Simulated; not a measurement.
# MnCu2SnTe4: parallel and opposed starts, part 2 of 2

Aim: find out whether MnCu2SnTe4 carries moments, and which collinear order costs least.

Plane-wave spin-polarised DFT; first run at r²SCAN with U = 1.8 eV on Cu d and U = 1.2 eV on Mn d; each input names its own settings.

So far. Step 2 (Start 1: ferro +++): The run ends ferromagnetic, with moments up to 4.41 μB; some typed moments fell under 0.15 μB. Step 3 (Order 2, typed as ferri +−−): The run ends ferromagnetic, with moments up to 4.41 μB; some typed moments fell under 0.15 μB.

In doubt: couplings from runs with rigid moments are approximate, which bears on exchange couplings and what follows from them.

## (4) Run 3 (antiferro q=(0,1/2,0) +−−++−)

Level of this step: r²SCAN with U = 1.2 eV on Mn d and U = 1.8 eV on Cu d; plane-wave spin-polarised DFT, collinear, default PAW files, self-consistent single point.

Wavevectors q are in fractions of the reciprocal vectors of the first cell as typed.

The shells start from the occupation matrices of the lowest run so far, in the hope that the orders share one orbital state.

The cell is doubled to 16 atoms to hold this order.

Input file input.yaml:

```yaml
crystal:
  lattice:
    - [-3.098468, 3.098468, 6.191567]
    - [6.196936, -6.196936, 12.383134]
    - [3.098468, 3.098468, -6.191567]
  atoms:
    - { symbol: Mn, position: [0.0, 0.0, 0.0], spin: 4.5 }
    - { symbol: Mn, position: [0.0, 0.5, 0.0], spin: -4.5 }
    - { symbol: Cu, position: [0.25, 0.375, 0.5], spin: -1.0 }
    - { symbol: Cu, position: [0.25, 0.875, 0.5], spin: 1.0 }
    - { symbol: Cu, position: [0.75, 0.125, 0.5], spin: 1.0 }
    - { symbol: Cu, position: [0.75, 0.625, 0.5], spin: -1.0 }
    - { symbol: Sn, position: [0.5, 0.25, 0.0] }
    - { symbol: Sn, position: [0.5, 0.75, 0.0] }
    - { symbol: Te, position: [0.897651, 0.189004, 0.0] }
    - { symbol: Te, position: [0.897651, 0.689004, 0.0] }
    - { symbol: Te, position: [0.378008, 0.4488255, 0.0] }
    - { symbol: Te, position: [0.378008, 0.9488255, 0.0] }
    - { symbol: Te, position: [0.621992, 0.310996, 0.519643] }
    - { symbol: Te, position: [0.621992, 0.810996, 0.519643] }
    - { symbol: Te, position: [0.102349, 0.0511745, 0.480357] }
    - { symbol: Te, position: [0.102349, 0.5511745, 0.480357] }
magnetization:
  spin_polarized: true
kpoints:
  mp_grid: { grid: [8, 4, 8] }
hamiltonian:
  xc: r2scan
  hubbard:
    occupation_matrices:
      a0_more:
        matrix:
          - [0.9913, 0.0, 0.0, 0.0, 0.0]
          - [0.0, 0.9909, 0.0, 0.0, 0.0]
          - [0.0, 0.0, 0.9909, 0.0, 0.0]
          - [0.0, 0.0, 0.0, 0.997, 0.0]
          - [0.0, 0.0, 0.0, 0.0, 0.992]
      a0_less:
        matrix:
          - [0.025, 0.0, 0.0, 0.0, 0.0]
          - [0.0, 0.1146, 0.0, 0.0, 0.0]
          - [0.0, 0.0, 0.1146, 0.0, 0.0]
          - [0.0, 0.0, 0.0, 0.0366, 0.0]
          - [0.0, 0.0, 0.0, 0.0, 0.0942]
      a1_more:
        matrix:
          - [0.9922, 0.0, 0.0, 0.0, 0.0]
          - [0.0, 0.9872, 0.0, 0.0, 0.0]
          - [0.0, 0.0, 0.9872, 0.0, 0.0]
          - [0.0, 0.0, 0.0, 0.9859, -0.0064]
          - [0.0, 0.0, 0.0, -0.0064, 0.9835]
      a1_less:
        matrix:
          - [0.9916, 0.0, 0.0, 0.0, 0.0]
          - [0.0, 0.9859, 0.0, 0.0, 0.0]
          - [0.0, 0.0, 0.9859, 0.0, 0.0]
          - [0.0, 0.0, 0.0, 0.9861, -0.006]
          - [0.0, 0.0, 0.0, -0.006, 0.9816]
      a2_more:
        matrix:
          - [0.9922, 0.0, 0.0, 0.0, 0.0]
          - [0.0, 0.9872, 0.0, 0.0, 0.0]
          - [0.0, 0.0, 0.9872, 0.0, 0.0]
          - [0.0, 0.0, 0.0, 0.9859, 0.0064]
          - [0.0, 0.0, 0.0, 0.0064, 0.9835]
      a2_less:
        matrix:
          - [0.9916, 0.0, 0.0, 0.0, 0.0]
          - [0.0, 0.9859, 0.0, 0.0, 0.0]
          - [0.0, 0.0, 0.9859, 0.0, 0.0]
          - [0.0, 0.0, 0.0, 0.9861, 0.006]
          - [0.0, 0.0, 0.0, 0.006, 0.9816]
    sites:
      - { site: 0, l: d, u_eff: 1.2, starting_ns: [{ spin: up, occupation_matrix: a0_more }, { spin: down, occupation_matrix: a0_less }] }
      - { site: 1, l: d, u_eff: 1.2, starting_ns: [{ spin: up, occupation_matrix: a0_less }, { spin: down, occupation_matrix: a0_more }] }
      - { site: 2, l: d, u_eff: 1.8, starting_ns: [{ spin: up, occupation_matrix: a1_less }, { spin: down, occupation_matrix: a1_more }] }
      - { site: 3, l: d, u_eff: 1.8, starting_ns: [{ spin: up, occupation_matrix: a1_more }, { spin: down, occupation_matrix: a1_less }] }
      - { site: 4, l: d, u_eff: 1.8, starting_ns: [{ spin: up, occupation_matrix: a2_more }, { spin: down, occupation_matrix: a2_less }] }
      - { site: 5, l: d, u_eff: 1.8, starting_ns: [{ spin: up, occupation_matrix: a2_less }, { spin: down, occupation_matrix: a2_more }] }
    projectors: ortho-atomic
scf:
  occupations: { method: fermi_dirac, width: 0.05 }
  lower_state_search: "off"
checkpoint:
  write: ground.run
  compress: false
  write_wavefunctions: false
  write_every: 100000
```

On the command line:

```bash
$ dft run input.yaml --threads 4 --pin off --max-ram 8192MiB --backend cpu --events-out ev --progress --plain --runs-dir out
```

Numbers of over 12 decimals in the logs are rounded to 6 here.

The log of the run:

```text
Engine: dft, aarch64-unknown-linux-gnu
Pseudopotentials: kind: paw
Pseudopotential: Mn, paw, valence charge 15, recommended cutoff 500 eV (meta_gga), Mn.paw
Pseudopotential: Cu, paw, valence charge 19, recommended cutoff 500 eV (meta_gga), Cu.paw
Pseudopotential: Sn, paw, valence charge 14, recommended cutoff 500 eV (meta_gga), Sn.paw
Pseudopotential: Te, paw, valence charge 16, recommended cutoff 500 eV (meta_gga), Te.paw
Functional definition: r2SCAN
  parameter k0 = 0.174
  parameter k1 = 0.065
  parameter a1 = 4.9479
[...]
with nothing else changed it takes a maximum of at least 8.73 GiB, with nothing to spare, and 9.61 GiB leaves up to a tenth: --max-ram 9.61GiB where that set the maximum, else more of the term that did, and with no share typed, where 9.61 GiB is over 0.88 of the host's memory or its container's limit, a share of 0.88 or more that holds the maximum too (--max-ram-frac F), where one does; The budget is ten elevenths of [...]
```

Elapsed: 12 s, on 4 threads of Arm Neoverse V2, shared host; peak memory 2.8 GiB.

The program refused the input before any cycle.

The program's message: “Error: memory limit exceeded: the `scf loop` phase needs 8.73 GiB against the run's memory maximum of 8.00 GiB; largest carriers: wavefunctions 4.63 GiB, hubbard atomic tables 2.10 GiB, ion tables 0.6 …”

The program's reason: memory limit exceeded: the `scf loop` phase needs 8.73 GiB against the run's memory maximum of 8.00 GiB.

## (5) Start 4: antiferro q=(1/2,1/2,1/2) +−+−−+

To compare like with like, the orbital state of the lowest run so far is carried over.

This order needs a doubled cell of 16 atoms.

Input file input.yaml:

```yaml
crystal:
  lattice:
    - [-6.196936, 6.196936, 12.383134]
    - [0.0, 0.0, 12.383134]
    - [0.0, 6.196936, 0.0]
  atoms:
    - { symbol: Mn, position: [0.0, 0.0, 0.0], spin: 4.5 }
    - { symbol: Mn, position: [0.5, 0.0, 0.0], spin: -4.5 }
    - { symbol: Cu, position: [0.5, 0.75, 0.5], spin: 1.0 }
    - { symbol: Cu, position: [0.0, 0.75, 0.5], spin: -1.0 }
    - { symbol: Cu, position: [0.0, 0.25, 0.5], spin: -1.0 }
    - { symbol: Cu, position: [0.5, 0.25, 0.5], spin: 1.0 }
    - { symbol: Sn, position: [0.0, 0.5, 0.0] }
    - { symbol: Sn, position: [0.5, 0.5, 0.0] }
    - { symbol: Te, position: [0.2598215, 0.378008, 0.0] }
    - { symbol: Te, position: [0.7598215, 0.378008, 0.0] }
    - { symbol: Te, position: [0.7401785, 0.897651, 0.0] }
    - { symbol: Te, position: [0.2401785, 0.897651, 0.0] }
    - { symbol: Te, position: [0.7401785, 0.621992, 0.519643] }
    - { symbol: Te, position: [0.2401785, 0.621992, 0.519643] }
    - { symbol: Te, position: [0.7598215, 0.102349, 0.480357] }
    - { symbol: Te, position: [0.2598215, 0.102349, 0.480357] }
magnetization:
  spin_polarized: true
kpoints:
  mp_grid: { grid: [4, 8, 8] }
hamiltonian:
  xc: r2scan
  hubbard:
    occupation_matrices:
      a0_more:
        matrix:
          - [0.9913, 0.0, 0.0, 0.0, 0.0]
          - [0.0, 0.9909, 0.0, 0.0, 0.0]
          - [0.0, 0.0, 0.9909, 0.0, 0.0]
          - [0.0, 0.0, 0.0, 0.997, 0.0]
          - [0.0, 0.0, 0.0, 0.0, 0.992]
      a0_less:
        matrix:
          - [0.025, 0.0, 0.0, 0.0, 0.0]
          - [0.0, 0.1146, 0.0, 0.0, 0.0]
          - [0.0, 0.0, 0.1146, 0.0, 0.0]
          - [0.0, 0.0, 0.0, 0.0366, 0.0]
          - [0.0, 0.0, 0.0, 0.0, 0.0942]
      a1_more:
        matrix:
          - [0.9922, 0.0, 0.0, 0.0, 0.0]
          - [0.0, 0.9872, 0.0, 0.0, 0.0]
          - [0.0, 0.0, 0.9872, 0.0, 0.0]
          - [0.0, 0.0, 0.0, 0.9859, -0.0064]
          - [0.0, 0.0, 0.0, -0.0064, 0.9835]
      a1_less:
        matrix:
          - [0.9916, 0.0, 0.0, 0.0, 0.0]
          - [0.0, 0.9859, 0.0, 0.0, 0.0]
          - [0.0, 0.0, 0.9859, 0.0, 0.0]
          - [0.0, 0.0, 0.0, 0.9861, -0.006]
          - [0.0, 0.0, 0.0, -0.006, 0.9816]
      a2_more:
        matrix:
          - [0.9922, 0.0, 0.0, 0.0, 0.0]
          - [0.0, 0.9872, 0.0, 0.0, 0.0]
          - [0.0, 0.0, 0.9872, 0.0, 0.0]
          - [0.0, 0.0, 0.0, 0.9859, 0.0064]
          - [0.0, 0.0, 0.0, 0.0064, 0.9835]
      a2_less:
        matrix:
          - [0.9916, 0.0, 0.0, 0.0, 0.0]
          - [0.0, 0.9859, 0.0, 0.0, 0.0]
          - [0.0, 0.0, 0.9859, 0.0, 0.0]
          - [0.0, 0.0, 0.0, 0.9861, 0.006]
          - [0.0, 0.0, 0.0, 0.006, 0.9816]
    sites:
      - { site: 0, l: d, u_eff: 1.2, starting_ns: [{ spin: up, occupation_matrix: a0_more }, { spin: down, occupation_matrix: a0_less }] }
      - { site: 1, l: d, u_eff: 1.2, starting_ns: [{ spin: up, occupation_matrix: a0_less }, { spin: down, occupation_matrix: a0_more }] }
      - { site: 2, l: d, u_eff: 1.8, starting_ns: [{ spin: up, occupation_matrix: a1_more }, { spin: down, occupation_matrix: a1_less }] }
      - { site: 3, l: d, u_eff: 1.8, starting_ns: [{ spin: up, occupation_matrix: a1_less }, { spin: down, occupation_matrix: a1_more }] }
      - { site: 4, l: d, u_eff: 1.8, starting_ns: [{ spin: up, occupation_matrix: a2_less }, { spin: down, occupation_matrix: a2_more }] }
      - { site: 5, l: d, u_eff: 1.8, starting_ns: [{ spin: up, occupation_matrix: a2_more }, { spin: down, occupation_matrix: a2_less }] }
    projectors: ortho-atomic
scf:
  occupations: { method: fermi_dirac, width: 0.05 }
  lower_state_search: "off"
checkpoint:
  write: ground.run
  compress: false
  write_wavefunctions: false
  write_every: 100000
```

The log of the run:

```text
basis.fft_grid_basis auto: the FFT boxes are laid along the combinations [[1, -1, -1], [0, 1, 0], [0, 0, 1]] of the cell's own vectors, 6.197, 12.383 and 6.197 Å long. The dense box has 48×96×48 points. Along the cell's own vectors, as sized, it would have 120×96×48, 2.50 times as many. basis.fft_grid_basis: typed keeps the cell's own vectors: state it where this run's energies or levels are differenced outside the engine with another run's, or held beside a run that keeps those vectors.
Engine: dft, aarch64-unknown-linux-gnu
Pseudopotentials: kind: paw
[...]
SCF iter   7: F=-102372.021834 eV  HF=-102371.856841 eV  |F-HF|=1.65e-1  |Δ(HF+E_count)|=   9.70e-2  Δρ=1.32e-2 (↑1.32e-2 ↓1.32e-2)  dr2=7.25e-2  dr2_τ=9.48e-3  dr2_m=7.45e-1  M=0.000 μB ∫|m|=9.954 μB  β_m=0.30  ethr=1.64e-4  ⟨swp⟩=4.2  Hψ=19126  notcnv=0  defer=1591
Mixer restart at iter 7: flushing history
spin-set hold released at iteration 7 (site moments contracting): the magnetisation degrees of freedom join the quasi-Newton model from the next iteration; the mixer history was flushed
```

Run time: 5 min. Hardware: 4 threads; peak memory 7.3 GiB.

Residual by cycle:

cycle, log10 residual and a bar from the least value:
```
        1        2.7 ##############################
        2        2.0 #########################
        3        1.1 #################
        4        0.6 ##############
        5       -0.1 ########
        6       -0.4 ######
        7       -1.1
```

The run was cut off at its time limit.

After 7 cycles the residual stands at 0.072.

## (6) Run 5 (antiferro q=(1/2,1/2,1/2) +−+−+−)

The shells start from the occupation matrices of the lowest run so far, in the hope that the orders share one orbital state.

The cell is doubled to 16 atoms to hold this order.

Changes to input.yaml since step 5:

```diff
@@ -10,4 +10,4 @@
     - { symbol: Cu, position: [0.0, 0.75, 0.5], spin: -1.0 }
-    - { symbol: Cu, position: [0.0, 0.25, 0.5], spin: -1.0 }
-    - { symbol: Cu, position: [0.5, 0.25, 0.5], spin: 1.0 }
+    - { symbol: Cu, position: [0.0, 0.25, 0.5], spin: 1.0 }
+    - { symbol: Cu, position: [0.5, 0.25, 0.5], spin: -1.0 }
     - { symbol: Sn, position: [0.0, 0.5, 0.0] }
@@ -77,4 +77,4 @@
       - { site: 3, l: d, u_eff: 1.8, starting_ns: [{ spin: up, occupation_matrix: a1_less }, { spin: down, occupation_matrix: a1_more }] }
-      - { site: 4, l: d, u_eff: 1.8, starting_ns: [{ spin: up, occupation_matrix: a2_less }, { spin: down, occupation_matrix: a2_more }] }
-      - { site: 5, l: d, u_eff: 1.8, starting_ns: [{ spin: up, occupation_matrix: a2_more }, { spin: down, occupation_matrix: a2_less }] }
+      - { site: 4, l: d, u_eff: 1.8, starting_ns: [{ spin: up, occupation_matrix: a2_more }, { spin: down, occupation_matrix: a2_less }] }
+      - { site: 5, l: d, u_eff: 1.8, starting_ns: [{ spin: up, occupation_matrix: a2_less }, { spin: down, occupation_matrix: a2_more }] }
     projectors: ortho-atomic
```

The log of the run:

```text
basis.fft_grid_basis auto: the FFT boxes are laid along the combinations [[1, -1, -1], [0, 1, 0], [0, 0, 1]] of the cell's own vectors, 6.197, 12.383 and 6.197 Å long. The dense box has 48×96×48 points. Along the cell's own vectors, as sized, it would have 120×96×48, 2.50 times as many. basis.fft_grid_basis: typed keeps the cell's own vectors: state it where this run's energies or levels are differenced outside the engine with another run's, or held beside a run that keeps those vectors.
Engine: dft, aarch64-unknown-linux-gnu
Pseudopotentials: kind: paw
[...]
SCF iter  10: F=-102372.096082 eV  HF=-102372.096473 eV  |F-HF|=3.91e-4  |Δ(HF+E_count)|=   5.31e-4  Δρ=5.10e-4 (↑5.10e-4 ↓5.10e-4)  dr2=5.56e-3  dr2_τ=4.23e-5  dr2_m=2.87e-4  M=0.000 μB ∫|m|=9.953 μB  β_m=0.30  ethr=4.72e-6  ⟨swp⟩=2.3  Hψ=16270  notcnv=0  defer=1358  κ⁻¹=5.1e-3(r=3)
SCF iter  11: F=-102372.096531 eV  HF=-102372.096865 eV  |F-HF|=3.34e-4  |Δ(HF+E_count)|=   3.92e-4  Δρ=3.92e-4 (↑3.92e-4 ↓3.92e-4)  dr2=3.65e-3  dr2_τ=1.08e-5  dr2_m=1.83e-4  M=0.000 μB ∫|m|=9.954 μB  β_m=0.30  ethr=2.12e-6  ⟨swp⟩=1.0  Hψ=7937  notcnv=0  defer=1358  κ⁻¹=5.0e-4(r=4)
```

The job ended after 5 min (4 threads; peak memory 6.7 GiB).

Residual by cycle:

cycle, log10 residual and a bar from the least value:
```
        1        2.7 ##############################
        2        2.0 ##########################
        3        1.0 ####################
        4        0.6 ##################
        5       -0.1 ##############
        6       -0.4 ############
        7       -1.3 #######
        8       -1.6 #####
        9       -1.9 ###
       10       -2.3 #
       11       -2.4
```

The run was cut off at its time limit.

After 11 cycles the residual stands at 0.0037.

## (7) Ranking

Lowest of the starts tried; no proof of the ground state; magnetic atoms are those with over 0.25 μB in the lowest state with moments; «order kept» is no where a typed moment turned over or fell under 0.15 μB. Ranking, by row:

```
typed order    final state  order kept  energy over the lowest (meV an atom)  energy (meV a magnetic atom)  largest moment (μB)  net moment (μB a cell)  atoms
  ferro +++  ferromagnetic          no                                     0                             0                4.406                   4.968      8
  ferri +--  ferromagnetic          no                                     0                             0                4.406                   4.968      8
```

## (8) Outcome

- lowest state found: ferromagnetic (typed ferro +++)
- largest site moment in that state: 4.41 μB
- net moment a cell in that state: 4.97 μB

Of the runs that finished, the ferromagnetic state from the start «ferro +++» lies lowest, with moments up to 4.41 μB. A coupling run on the lowest state with moments reads a negative rotation (-10 meV a cell at q = (0.00, -0.50, 0.00) of its cell, a point of a coarse mesh), so another order, collinear or not, may lie lower; for orders in the ranking the self-consistent energies outweigh this reading. Not in the ranking, since the run did not finish: «antiferro q=(0,1/2,0) +−−++−», «antiferro q=(1/2,1/2,1/2) +−+−−+» and «antiferro q=(1/2,1/2,1/2) +−+−+−».

Caveats: Only free energies at a smearing of 0.05 eV are compared; with states at the Fermi level the differences shift at zero width. Only 1 distinct collinear end states were compared; further patterns, canted and longer-period orders are not in the ranking. The cell is a computed entry of a database, at its computed volume; whether it is the phase that this substance takes at low temperature was not checked, so the results belong to this structure alone. This state has no gap, for one spin at least. Whether the real crystal is a metal was not checked: correlation or a distortion that this level or cell lacks can open a gap in such compounds, and a U can create order in a metal.

[Logs and program files are shortened in this print: banners, set-up blocks, solver, clock and traceback lines can be left out without a mark of their own.]

[Logs are printed without paths, hosts, clocks, repeated set-up lines and the standing remarks that a program may print on its own settings, such as how far it seeks lower states.]

[Hosts, paths, dates, database ids (printed as entryN), source tags and the programs' standing remarks are cut or masked in the printed files.]

[Where a cell is said to come from a database of computed structures, the database is the Materials Project.]
